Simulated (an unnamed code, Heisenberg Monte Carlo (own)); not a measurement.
## EuS: checking a spin model with pencil and paper

The couplings of EuS come from one DFT run. What ordering temperature do they give in mean field, and can the program's values be reproduced by hand?

Calculated with the unnamed code; PBEsol with U = 6 eV on Eu f; plane-wave spin-polarised DFT, collinear, default PAW files, exchange couplings from one run's states.

**Measured values to reproduce.**

For EuS, NaCl-type (B1) (quoted from earlier work), “Crystal-field mediated electronic transitions of EuS up to 35 GPa” (2022, pmc:8786971) quotes earlier work: ordering temperature (Curie temperature) 16.2 K [Literature value quoted in the introduction; the same 16.2 K is also printed for EuSe and …].

The database entry behind the starting cell differs from later determinations by our own check (0.1 to 0.3 % short, probably kX units), so it need not match the best structure at ambient conditions.

In doubt: couplings from runs with rigid moments are approximate, which bears on exchange couplings and what follows from them.

## 1. The structure

The structure is cubic, space group Fm-3m (No. 225). Conventional cell: a = 5.957 Å, b = 5.957 Å, c = 5.957 Å, α = 90.00°, β = 90.00°, γ = 90.00°. Nearest to Eu lie 6 S at 2.98 Å. S has 6 Eu at 2.98 Å nearest. Farther neighbours and most contacts between anions are not listed.

Coordinates:

```cif
data_structure
_symmetry_space_group_name_H-M 'Fm-3m'
_symmetry_Int_Tables_number 225
_cell_length_a 5.9570
_cell_length_b 5.9570
_cell_length_c 5.9570
_cell_angle_alpha 90.000
_cell_angle_beta 90.000
_cell_angle_gamma 90.000
_cell_volume 211.39
loop_
_atom_site_label
_atom_site_type_symbol
_atom_site_symmetry_multiplicity
_atom_site_Wyckoff_symbol
_atom_site_fract_x
_atom_site_fract_y
_atom_site_fract_z
_atom_site_occupancy
Eu1 Eu 4 a 0.00000 0.00000 0.00000 1
S1 S 4 b 0.50000 0.00000 0.00000 1
```

## 2. What the run gave

Contents of input.yaml:

```yaml
crystal:
  lattice:
    - [0.0, 2.9785, 2.9785]
    - [2.9785, 0.0, 2.9785]
    - [2.9785, 2.9785, 0.0]
  atoms:
    - { symbol: Eu, position: [0.0, 0.0, 0.0], spin: 6.9 }
    - { symbol: S, position: [0.5, 0.5, 0.5] }
magnetization:
  spin_polarized: true
kpoints:
  mp_grid: { grid: [10, 10, 10] }
  band_path:
    path:
      - [0.0, 0.0, 0.0]
      - [0.5, 0.0, 0.5]
      - [0.625, 0.25, 0.625]
      - [0.375, 0.375, 0.75]
      - [0.0, 0.0, 0.0]
      - [0.5, 0.5, 0.5]
      - [0.5, 0.25, 0.75]
    npoints: 11
hamiltonian:
  xc: pbesol
  hubbard:
    sites: [{ species: Eu, l: f, u_eff: 6.0 }]
    projectors: ortho-atomic
scf:
  occupations: { method: fermi_dirac, width: 0.02 }
  lower_state_search: "off"
output:
  write_bands: true
  eigenstates:
    nscf_kmesh: { grid: [10, 10, 10] }
    top_band: c36
    exchange_couplings: { magnetic: [{ species: Eu }] }
checkpoint:
  read: ground.run
```

On the command line:

```sh
$ dft run input.yaml --threads 4 --pin off --max-ram 8192MiB --backend cpu --events-out ev --progress --plain --runs-dir out
```

Numbers of over 12 decimals in the logs are rounded to 6 here.

What it wrote:

```text
[...]
k-point 0 ↑: bands = [... 8 lower, 7.8183, 8.0141, 8.0141, 8.0141, 8.9430, 8.9430, 8.9430, 11.0328, ... 3 higher]
  k-point 1 ↑: bands = [... 8 lower, 7.8253, 7.9980, 7.9980, 8.0147, 8.6576, 8.7600, 8.7600, 11.3299, ... 3 higher]
  k-point 2 ↑: bands = [... 8 lower, 7.8426, 7.9592, 7.9592, 8.0160, 8.3013, 8.4219, 8.4219, 11.5420, ... 3 higher]
  k-point 46 ↓: bands = [... 8 lower, 11.7690, 13.4187, 14.5224, 15.2869, 16.4115, 17.3078, 18.0044, 18.1914, ... 3 higher]
Occupation matrices written to <dir>
[key lines of the parts left out:]
SCF converged after 2 iterations
Magnetization: 7.0000 μB (15.0000 up, 8.0000 down)
Free energy (F): -9553.381704 eV
Fermi energy:    9.191971 eV
```

Run time: 54 s. Hardware: 4 threads of Arm Neoverse V2, shared host; peak memory 2.2 GiB; 3.3 min of CPU time.

This run about the ferromagnetic state, at constrained moments, gave the couplings below. The convention is E = −Σ J_ij e_i·e_j over ordered pairs of unit vectors, so every pair counts twice and J > 0 favours parallel moments. The Eu atoms that carry the moments see the same couplings, so one of them stands for all; s is +1 for neighbours whose moment is parallel in this state and −1 for opposed ones.

```
distance (Å)  neighbours z   s  J (meV)
        4.21            12  +1    0.525
        5.96             6  +1  -0.0999
        7.30            24  +1   0.0017
        8.42            12  +1  0.00841
```

Shells beyond 8.42 Å are left out: from this cut on the running sum stays, over the next shells, within 2.5 % of the sum out to 11.1 Å, so closeness to the program's value is partly built in; the exercise shows the formula.

## 3. The molecular field

In mean field each spin sees h = 2 J₀ m along its own direction, with J₀ = Σ z s J (the 2 comes from counting each pair twice). For classical unit spins m = coth x − 1/x with x = h/k_BT, which is x/3 for small x, so order sets in at k_BT = 2 J₀/3.

| distance (Å) | z × s × J | term (meV) | running J₀ (meV) | 2 J₀/3k_B (K) |
| --- | --- | --- | --- | --- |
| 4.21 | 12 × (+1) × (0.525) | 6.30 | 6.30 | 48.7 |
| 5.96 | 6 × (+1) × (-0.0999) | -0.599 | 5.70 | 44.1 |
| 7.30 | 24 × (+1) × (0.0017) | 0.0408 | 5.74 | 44.4 |
| 8.42 | 12 × (+1) × (0.00841) | 0.101 | 5.84 | 45.2 |

With k_B = 0.08617 meV/K: T = 2 × 5.842 / (3 × 0.08617) = 45.2 K. The program, summing all shells, gives 45.4 K.

## 4. Spin waves

A small precession e_i ∝ exp(iq·R_i) about the ferromagnet obeys ħω(q) = (2g/μ)[J(0) − J(q)], without damping, with g = 2, μ = 6.995 the moment in Bohr magnetons that a rotation carries, and J(q) = Σ J cos(q·R). At the point X, q = (0.500, 0.000, 0.500) in fractions of the reciprocal vectors:

| distance (Å) | z | Σ cos(q·R) | (z − Σ cos) × J (meV) |
| --- | --- | --- | --- |
| 4.21 | 12 | -4.00 | 8.4 |
| 5.96 | 6 | 6.00 | 0 |
| 7.30 | 24 | -8.00 | 0.0544 |
| 8.42 | 12 | 12.00 | 0 |

The sum is 8.45 meV, so ħω = 4 × 8.454 / 6.995 = 4.83 meV. The program's branch has 4.87 meV there.

## 5. Long waves

For small q, 1 − cos(q·R) ≈ (q·R)²/2, and the mean over directions gives q²R²/6. So ħω = D q² with D = (4/μ) Σ z J R²/6 = 9.52 meV Å² from the listed shells; the program's fit gives 9.66 meV Å². The two agree.

## 6. A check against total energies

The energy of a collinear order is −Σ z s J a spin, with the signs s of that order. Summed by program over every pair out to 11.1 Å, against the free energies of self-consistent runs at a smearing of 0.02 eV (meV a magnetic atom, above «ferro +»; q in fractions of the reciprocal vectors of the smallest cell):

| typed order | from the couplings | self-consistent | largest moment (μB) |
| --- | --- | --- | --- |
| antiferro q=(0,0,1/2) +− | 5.19 | 4.89 | 6.87 |
| antiferro q=(0,1/2,1/2) +− | 8.52 | 7.82 | 6.86 |

## 7. Summary of results

| Item | Value |
| --- | --- |
| J₀ from the table | 5.84 meV |
| mean-field temperature by hand | 45.2 K |
| mean-field temperature of the program | 45.4 K |
| magnon at X, by hand and by the program | 4.83 and 4.87 meV |
| spin-wave stiffness, by hand and by the program | 9.52 and 9.66 meV Å² |

**Reading.** The table gives J₀ = 5.84 meV and a mean-field temperature of 45.2 K, 0.53 % from the program's value. Summed by distance, the neighbours at 4.21 Å support the order most, with 6.30 meV. The negative terms, 1 of 4, work against the order and lower J₀ by 0.599 meV together. The couplings miss the energies of the other orders by up to 9 %; leaving out the last 1 Å of pairs moves the sums by under 0.01 meV. Fluctuations lower the estimate: 33.2 K by Tyablikov, 33.3 K by Monte Carlo (own code), smoothed heat-capacity peak and 36.4 K by its susceptibility peak, against 45.4 K in mean field. Possible causes of the miss against experiment: the U used is a customary value (see the range over U); the sums over empty bands are not converged.

What this leaves open: The temperatures are classical; the common factor (S+1)/S = 1.3 would raise each of them and widen every miss. On simple test lattices, Monte Carlo cells of this size put the heat-capacity peak about 5 % under the transition. In sibling runs with other settings (the kind of rotation, the Hubbard U, the functional and Hund's J; 1 of 6 at rigid moments) the mean-field temperature, where this order stays the lowest by its couplings, runs from 26.7 to 88.7 K; it is not, or not firmly, in 1 (U = 0). This exercise is set only for crystals whose listed pairs give the program's mean-field value within 4 %, so that agreement is no test of the method. Temperatures are for classical spins of fixed length. Couplings of f moments are uncertain: rigid ones can be several times the constrained ones, and both can miss. Leaving out the upper third of the empty bands moves the rigid couplings of this run by 20 % of the largest, so the sums are far from converged. The cell is a database entry; whether it is the phase that this substance takes at low temperature was not checked, so the results belong to this structure alone. Left out of this account: 1 Monte Carlo run that failed a check (kept pairs that miss the full mean field or do not join the spins in all directions, a cold end out of equilibrium, or a doubtful anisotropy). The program's own search for lower states was off in the run that this rests on. The 4f shell is half filled, so it carries no orbital moment to first order.

Computed beside measured:

| quantity | measured | mean field, by hand | Tyablikov | Monte Carlo (own code), smoothed heat-capacity peak | its susceptibility peak |
| --- | --- | --- | --- | --- | --- |
| ordering temperature (K) | 16.2 | 45.2 (+179.0 %) | 33.2 (+104.9 %) | 33.3 (+105.7 %) | 36.4 (+124.8 %) |

Measured values from pmc:8786971 (2022).

**Verdict.** For the ordering temperature, of the levels listed nearest comes Tyablikov (+104.9 %) and farthest mean field, by hand (+179.0 %). No cell relaxation is part of this session. Limits of convergence are named above.

[Logs and program files are shortened in this print: banners, set-up blocks, solver, clock and traceback lines can be left out without a mark of their own.]

[Logs are printed without paths, hosts, clocks, repeated set-up lines and the standing remarks that a program may print on its own settings, such as how far it seeks lower states.]

[Hosts, paths, dates, database ids (printed as entryN), source tags and the programs' standing remarks are cut or masked in the printed files.]

[Where a cell is said to come from a database of computed structures, the database is the Materials Project.]
